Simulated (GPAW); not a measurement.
## Be2C: convergence and level of theory in optics

Settings are changed, step by step, from a base run on Be2C. The cell comes from an older database entry, whose edges can differ from later determinations, mostly by under a per cent.

Main program and level: GPAW 26.7.0; DFT, LDA, plane-wave PAW (GPAW data sets), scalar-relativistic, RPA, optical limit.

The database entry behind the starting cell differs from later determinations by our own check (0.1 to 0.3 % short, probably kX units), so it need not match the best structure at ambient conditions.

**1. The starting structure**

The structure is cubic, space group Fm-3m (No. 225). Conventional cell: a = 4.330 Å, b = 4.330 Å, c = 4.330 Å, α = 90.00°, β = 90.00°, γ = 90.00°. C has 8 Be at 1.87 Å nearest. Nearest to Be lie 4 C at 1.87 Å. Farther neighbours are not listed.

**2. Ground state**

The self-consistent density comes first; it also tells whether there is a gap, which decides the occupations and the need for a Drude term.

This step: DFT, LDA, plane-wave PAW (GPAW data sets), scalar-relativistic, ground state (GPAW 26.7.0).

Contents of gs.py:

```python
from ase import Atoms
from ase.dft.bandgap import bandgap
from gpaw import GPAW, PW, FermiDirac

atoms = Atoms(['C', 'Be', 'Be'],
              cell=[[0.000000000000, 2.165000000000, 2.165000000000],
                    [2.165000000000, 0.000000000000, 2.165000000000],
                    [2.165000000000, 2.165000000000, 0.000000000000]],
              scaled_positions=[[0.000000000000, 0.000000000000, 0.000000000000],
                                [0.750000000000, 0.750000000000, 0.750000000000],
                                [0.250000000000, 0.250000000000, 0.250000000000]],
              pbc=[True, True, True])
atoms.calc = GPAW(mode=PW(400), xc='LDA', kpts={'size': (9, 9, 9), 'gamma': True},
                  occupations=FermiDirac(0.05), maxiter=150, txt='gs.txt')
print('energy (eV)', atoms.get_potential_energy())
print('Fermi level (eV)', atoms.calc.get_fermi_level())
print('valence electrons', atoms.calc.get_number_of_electrons())
print('gap (eV)', bandgap(atoms.calc, output=None)[0])
print('direct gap (eV)', bandgap(atoms.calc, direct=True, output=None)[0])
atoms.calc.write('gs.gpw')
```

Run with:

```console
$ OMP_NUM_THREADS=1 python gs.py
```

Numbers of over 12 decimals in the logs are rounded to 6 here.

Output:

```text
__  _  _
 | _ |_)|_||  |
 |__||  | ||/\| - 26.7.0

Versions:
  Python: 3.12.14
  ASE:    3.29.0
  Numpy:  2.5.5
  Scipy:  1.18.1
  Libxc:  7.0.0

Input parameters:
  mode=PW(ecut=400.0),
  kpts=MonkhorstPack(size=(9, 9, 9), gamma=True),
  maxiter=150,
  occupations=Occupations(name='fermi-dirac', width=0.05, fixmagmom=False),
  xc=XC(name='LDA')

Diagonalizing LCAO Hamiltonian
Converting LCAO to pw mode

[...]
|          7 |        15.347 |     0.000 |
|          8 |        21.595 |     0.000 |

Gap: 1.301 eV
Transition (v -> c):
  (s=0, k=0, n=3, [0.00, 0.00, 0.00]) -> (s=0, k=30, n=4, [0.44, 0.44, 0.00])
Direct/indirect transitions are different
Direct gap: 3.967 eV
Transition at: (s=0, k=0, n=3, [0.00, 0.00, 0.00])

--- standard output ---
energy (eV) -19.218756
Fermi level (eV) 9.202346
valence electrons 8.0
gap (eV) 1.301262
direct gap (eV) 3.966662
[key lines of the parts left out:]
Converged in 8 steps
Free energy:     -19.218756
dipole moment: (-8.565940, -8.565940, -8.565940)  # |e|*Ang
```

Wall time 4.3 s (1 thread of Arm Neoverse V1, shared host); peak memory 0.12 GiB.

Read-outs, printed or worked out from the files:

| Item | Value |
| --- | --- |
| energy | -19.22 eV |
| Fermi energy | 9.202 eV |
| gap on the k-mesh | 1.301 eV |
| direct gap on the mesh | 3.967 eV |
| electrons | 8 |

There is a gap, 1.30 eV on this mesh (points off the mesh can give less), so no carriers' term is needed.

**3. Bands for the response**

The response needs many more empty bands than the density does.

This step: DFT, LDA, plane-wave PAW (GPAW data sets), scalar-relativistic, bands at fixed density (GPAW 26.7.0).

Contents of nscf.py:

```python
from ase.dft.bandgap import bandgap
from gpaw import GPAW, FermiDirac

calc = GPAW('gs.gpw').fixed_density(kpts={'size': (16, 16, 16), 'gamma': True}, nbands=23, convergence={'bands': 17},
                                    occupations=FermiDirac(0.001), txt='nscf.txt')
print('gap (eV)', bandgap(calc, output=None)[0])
print('direct gap (eV)', bandgap(calc, direct=True, output=None)[0])
print('top band over the Fermi level (eV)', min(calc.get_eigenvalues(kpt=k)[16] for k in range(len(calc.get_ibz_k_points()))) - calc.get_fermi_level())
calc.write('full.gpw', mode='all')
```

Run with:

```console
$ OMP_NUM_THREADS=1 python nscf.py
```

Output:

```text
Diagonalizing LCAO Hamiltonian
Converting LCAO to pw mode
convergence criteria:
- Maximum integral of absolute [eigenst]ate change: 4e-08 eV^2 / valence electron
maximum number of iterations: 150

SCF iterations
|iter     |      energy | eigst |  dens |
|iter:   1||             | +2.57 |       |
|iter:   2||             | +0.77 |       |
|iter:   3||             | -1.28 |       |
|iter:   4||             | -2.75 |       |
|iter:   5||             | -4.58 |       |
|iter:   6||             | -6.04 |       |
|iter:   7||             | -7.54c|       |
SCF steps: 7
  __  _  _
 | _ |_)|_||  |
 |__||  | ||/\| - 26.7.0

Versions:
  Python: 3.12.14
  ASE:    3.29.0
  Numpy:  2.5.5
  Scipy:  1.18.1
  Libxc:  7.0.0

Input parameters:
  mode=PW(ecut=400.0),
  convergence={'bands': 17},
  gpts=array([15, 15, 15]),
  kpts=MonkhorstPack(size=(16, 16, 16), gamma=True),
  maxiter=150,
  nbands=23,
  occupations=Occupations(name='fermi-dirac', width=0.001, fixmagmom=False),
  parallel={},
  xc=XC(name='LDA')

--- standard output ---
gap (eV) 1.159936
direct gap (eV) 3.966662
top band over the Fermi level (eV) 26.027410
```

It took 19 s on 1 thread; peak memory 0.15 GiB.

Read-outs, printed or worked out from the files:

| Quantity | Value |
| --- | --- |
| gap on the k-mesh | 1.160 eV |

**4. Dielectric function, RPA**

Local fields let the induced charge screen the field inside the cell, which as a rule lowers ε, most along directions where the density is uneven.

This step: DFT, LDA, plane-wave PAW (GPAW data sets), scalar-relativistic, RPA, optical limit (GPAW 26.7.0).

Contents of df.py:

```python
from gpaw.response.df import DielectricFunction

df = DielectricFunction('full.gpw', frequencies={'type': 'nonlinear', 'domega0': 0.03, 'omega2': 8},
                        ecut=50,
                        eta=0.15,
                        nbands=17,
                        txt='df.txt')
for direction in ['x']:
    df.get_dielectric_function(xc='RPA', direction=direction, filename=f'df_{direction}.csv')
```

Run with:

```console
$ OMP_NUM_THREADS=1 python df.py
```

Output:

```text
Using integrator: PointIntegrator
NonLinearFrequencyDescriptor(from 0.000 to 49.845 eV, 465 points)
Nonperiodic BCs:  [False False False]
Using integrator: PointIntegrator
NonLinearFrequencyDescriptor(from 0.000 to 49.845 eV, 465 points)
Nonperiodic BCs:  [False False False]

Calculating chi0 body with:
    Ground state adapter containing:
    Number of spins: 1
    Number of kpoints: 4096
    Number of irreducible kpoints: 145
    Number of completely occupied states: 4
    Number of partially occupied states: 4

    Linear response parametrization:
    q_c: [0.0, 0.0, 0.0]
[...]
Calculating chi0 optical extensions with:
    Ground state adapter containing:
    Number of spins: 1
    Number of kpoints: 4096
    Number of irreducible kpoints: 145
    Number of completely occupied states: 4
    Number of partially occupied states: 4

    Linear response parametrization:
    Number of frequency points: 465
    Planewave cutoff: 50.0
    Number of bands: 17
    Number of planewaves: 15
    Broadening (eta): 0.15
Integrating chi0 head and wings.

Symmetries of q_c:
    Direct symmetries (Uq -> q): 48
    Indirect symmetries (TUq -> q): 0
In total 48 allowed symmetries.

145 groups of equivalent kpoints. 96.4599609375% reduction.

Integral kind: spectral function wings
```

The job ended after 4.3 s (1 thread; peak memory 0.17 GiB).

Read-outs, printed or worked out from the files:

- electronic dielectric constant ε∞, mean over x, y and z (by symmetry where fewer were run): 6.684
- main peak of Im epsilon, first axis: 7.408 eV

Values under the direct gap are tails of Lorentzian lines. The Im ε, E ∥ x by photon energy; read off at these points:

| photon energy (eV) | Im ε, E ∥ x |
| --- | --- |
| 0.00 | 0 |
| 0.50 | 0.0155 |
| 1.00 | 0.0321 |
| 1.50 | 0.0512 |
| 2.00 | 0.0751 |
| 2.50 | 0.108 |
| 3.00 | 0.159 |
| 3.50 | 0.268 |
| 4.00 | 0.813 |
| 4.50 | 1.91 |
| 5.00 | 2.97 |
| 5.50 | 3.62 |
| 6.00 | 5.36 |
| 6.50 | 8.19 |
| 7.00 | 15.8 |
| 7.38 | 21.0 |
| 7.50 | 20.6 |
| 8.00 | 17.3 |
| 8.50 | 9.41 |
| 9.00 | 9.24 |
| 9.50 | 7.37 |
| 10.00 | 5.58 |
| 10.50 | 4.82 |
| 11.00 | 4.79 |
| 11.50 | 3.61 |
| 12.00 | 3.51 |
| 12.50 | 2.56 |
| 13.00 | 1.84 |
| 13.50 | 2.14 |
| 14.00 | 1.85 |
| 14.50 | 1.19 |
| 15.00 | 1.07 |
| 15.50 | 1.25 |
| 16.00 | 0.922 |
| 16.50 | 0.709 |
| 17.00 | 0.656 |
| 17.50 | 0.706 |
| 18.00 | 0.539 |
| 18.50 | 0.444 |
| 19.00 | 0.457 |
| 19.50 | 0.379 |

The Im ε, E ∥ x has its highest peak at 7.38 eV. 

**5. ALDA kernel**

The adiabatic LDA kernel adds short-range exchange and correlation to the response; in crystals it binds no excitons.

This step: DFT, LDA, plane-wave PAW (GPAW data sets), scalar-relativistic, linear-response TDDFT with the ALDA kernel, optical limit (GPAW 26.7.0).

df.py: that of step 4 with these lines changed.

```diff
@@ -8,2 +8,2 @@
 for direction in ['x']:
-    df.get_dielectric_function(xc='RPA', direction=direction, filename=f'df_{direction}.csv')
+    df.get_dielectric_function(xc='ALDA', direction=direction, filename=f'df_{direction}.csv')
```

Run with:

```console
$ OMP_NUM_THREADS=1 python df.py
```

Output:

```text
Using integrator: PointIntegrator
NonLinearFrequencyDescriptor(from 0.000 to 49.845 eV, 465 points)
Nonperiodic BCs:  [False False False]
Using integrator: PointIntegrator
NonLinearFrequencyDescriptor(from 0.000 to 49.845 eV, 465 points)
Nonperiodic BCs:  [False False False]

Calculating chi0 body with:
    Ground state adapter containing:
    Number of spins: 1
    Number of kpoints: 4096
    Number of irreducible kpoints: 145
    Number of completely occupied states: 4
    Number of partially occupied states: 4

    Linear response parametrization:
    q_c: [0.0, 0.0, 0.0]
[...]
Calculating chi0 optical extensions with:
    Ground state adapter containing:
    Number of spins: 1
    Number of kpoints: 4096
    Number of irreducible kpoints: 145
    Number of completely occupied states: 4
    Number of partially occupied states: 4

    Linear response parametrization:
    Number of frequency points: 465
    Planewave cutoff: 50.0
    Number of bands: 17
    Number of planewaves: 15
    Broadening (eta): 0.15
Integrating chi0 head and wings.

Symmetries of q_c:
    Direct symmetries (Uq -> q): 48
    Indirect symmetries (TUq -> q): 0
In total 48 allowed symmetries.

145 groups of equivalent kpoints. 96.4599609375% reduction.

Integral kind: spectral function wings
```

Wall time 4.5 s (1 thread); peak memory 0.21 GiB.

Numbers from this step:

* electronic dielectric constant ε∞, mean over x, y and z (by symmetry where fewer were run): 6.79
* main peak of Im epsilon, first axis: 7.397 eV

The runs together. The Im ε by photon energy; read off at these points:

| photon energy (eV) | base run | ALDA kernel |
| --- | --- | --- |
| 0.00 | 0 | 0 |
| 0.50 | 0.0155 | 0.0159 |
| 1.00 | 0.0321 | 0.0330 |
| 1.50 | 0.0512 | 0.0527 |
| 2.00 | 0.0751 | 0.0773 |
| 2.50 | 0.108 | 0.111 |
| 3.00 | 0.159 | 0.164 |
| 3.50 | 0.268 | 0.277 |
| 4.00 | 0.813 | 0.839 |
| 4.50 | 1.91 | 1.97 |
| 5.00 | 2.97 | 3.07 |
| 5.50 | 3.62 | 3.73 |
| 6.00 | 5.36 | 5.56 |
| 6.50 | 8.19 | 8.68 |
| 7.00 | 15.8 | 16.7 |
| 7.38 | 21.0 | 21.8 |
| 7.50 | 20.6 | 21.3 |
| 8.00 | 17.3 | 17.2 |
| 8.50 | 9.41 | 9.40 |
| 9.00 | 9.24 | 9.19 |
| 9.50 | 7.37 | 7.27 |
| 10.00 | 5.58 | 5.49 |
| 10.50 | 4.82 | 4.79 |
| 11.00 | 4.79 | 4.74 |
| 11.50 | 3.61 | 3.57 |
| 12.00 | 3.51 | 3.48 |
| 12.50 | 2.56 | 2.54 |
| 13.00 | 1.84 | 1.82 |
| 13.50 | 2.14 | 2.12 |
| 14.00 | 1.85 | 1.81 |
| 14.50 | 1.19 | 1.17 |
| 15.00 | 1.07 | 1.05 |
| 15.50 | 1.25 | 1.23 |
| 16.00 | 0.922 | 0.899 |
| 16.50 | 0.709 | 0.697 |
| 17.00 | 0.656 | 0.651 |
| 17.50 | 0.706 | 0.687 |
| 18.00 | 0.539 | 0.527 |
| 18.50 | 0.444 | 0.440 |
| 19.00 | 0.457 | 0.445 |
| 19.50 | 0.379 | 0.375 |

ε∞ goes from 6.68 to 6.79 and the main peak hardly moves (7.408 to 7.397 eV), at about the same cost with the bands' step included (this step alone took 4.5 s, against 4.3 s).

**6. Local-field cutoff, 20 eV**

Local fields come from the short-wavelength part of the response; the cutoff sets how many plane waves describe it.

This step: DFT, LDA, plane-wave PAW (GPAW data sets), scalar-relativistic, RPA, optical limit (GPAW 26.7.0).

Contents of df.py:

```python
from gpaw.response.df import DielectricFunction

df = DielectricFunction('full.gpw', frequencies={'type': 'nonlinear', 'domega0': 0.03, 'omega2': 8},
                        ecut=20,
                        eta=0.15,
                        nbands=17,
                        txt='df.txt')
for direction in ['x']:
    df.get_dielectric_function(xc='RPA', direction=direction, filename=f'df_{direction}.csv')
```

Run with:

```console
$ OMP_NUM_THREADS=1 python df.py
```

Output:

```text
Using integrator: PointIntegrator
NonLinearFrequencyDescriptor(from 0.000 to 49.845 eV, 465 points)
Nonperiodic BCs:  [False False False]
Using integrator: PointIntegrator
NonLinearFrequencyDescriptor(from 0.000 to 49.845 eV, 465 points)
Nonperiodic BCs:  [False False False]

Calculating chi0 body with:
    Ground state adapter containing:
    Number of spins: 1
    Number of kpoints: 4096
    Number of irreducible kpoints: 145
    Number of completely occupied states: 4
    Number of partially occupied states: 4

    Linear response parametrization:
    q_c: [0.0, 0.0, 0.0]
[...]
Calculating chi0 optical extensions with:
    Ground state adapter containing:
    Number of spins: 1
    Number of kpoints: 4096
    Number of irreducible kpoints: 145
    Number of completely occupied states: 4
    Number of partially occupied states: 4

    Linear response parametrization:
    Number of frequency points: 465
    Planewave cutoff: 20.0
    Number of bands: 17
    Number of planewaves: 1
    Broadening (eta): 0.15
Integrating chi0 head and wings.

Symmetries of q_c:
    Direct symmetries (Uq -> q): 48
    Indirect symmetries (TUq -> q): 0
In total 48 allowed symmetries.

145 groups of equivalent kpoints. 96.4599609375% reduction.

Integral kind: spectral function wings
```

The job ended after 4.2 s (1 thread; peak memory 0.17 GiB).

Numbers from this step:

| Property | Result |
| --- | --- |
| electronic dielectric constant ε∞, mean over x, y and z (by symmetry where fewer were run) | 7.121 |
| main peak of Im epsilon, first axis | 7.354 eV |

The local-field cutoff is low, so local fields may not be converged.

The runs together. The Im ε by photon energy; read off at these points:

| photon energy (eV) | base run | local-field cutoff, 20 eV |
| --- | --- | --- |
| 0.00 | 0 | 0 |
| 0.50 | 0.0155 | 0.0174 |
| 1.00 | 0.0321 | 0.0362 |
| 1.50 | 0.0512 | 0.0579 |
| 2.00 | 0.0751 | 0.0851 |
| 2.50 | 0.108 | 0.123 |
| 3.00 | 0.159 | 0.182 |
| 3.50 | 0.268 | 0.309 |
| 4.00 | 0.813 | 0.944 |
| 4.50 | 1.91 | 2.22 |
| 5.00 | 2.97 | 3.53 |
| 5.50 | 3.62 | 4.27 |
| 6.00 | 5.36 | 6.42 |
| 6.50 | 8.19 | 10.3 |
| 7.00 | 15.8 | 19.5 |
| 7.38 | 21.0 | 23.8 |
| 7.50 | 20.6 | 22.6 |
| 8.00 | 17.3 | 16.7 |
| 8.50 | 9.41 | 9.35 |
| 9.00 | 9.24 | 9.02 |
| 9.50 | 7.37 | 7.02 |
| 10.00 | 5.58 | 5.26 |
| 10.50 | 4.82 | 4.76 |
| 11.00 | 4.79 | 4.48 |
| 11.50 | 3.61 | 3.41 |
| 12.00 | 3.51 | 3.29 |
| 12.50 | 2.56 | 2.39 |
| 13.00 | 1.84 | 1.73 |
| 13.50 | 2.14 | 1.98 |
| 14.00 | 1.85 | 1.68 |
| 14.50 | 1.19 | 1.09 |
| 15.00 | 1.07 | 0.988 |
| 15.50 | 1.25 | 1.12 |
| 16.00 | 0.922 | 0.819 |
| 16.50 | 0.709 | 0.649 |
| 17.00 | 0.656 | 0.621 |
| 17.50 | 0.706 | 0.624 |
| 18.00 | 0.539 | 0.485 |
| 18.50 | 0.444 | 0.417 |
| 19.00 | 0.457 | 0.408 |
| 19.50 | 0.379 | 0.351 |

ε∞ goes from 6.68 to 7.12 and the main peak goes from 7.41 to 7.35 eV, at about the same cost with the bands' step included (this step alone took 4.2 s, against 4.3 s).

(Continued in part 2 of 2.)

[Machine, clock and banner lines and Python warnings are left out of the logs.]

[Logs are printed without paths, hosts, clocks, repeated set-up lines and the standing remarks that a program may print on its own settings, such as how far it seeks lower states.]

[Hosts, paths, dates, database ids (printed as entryN), source tags and the programs' standing remarks are cut or masked in the printed files.]
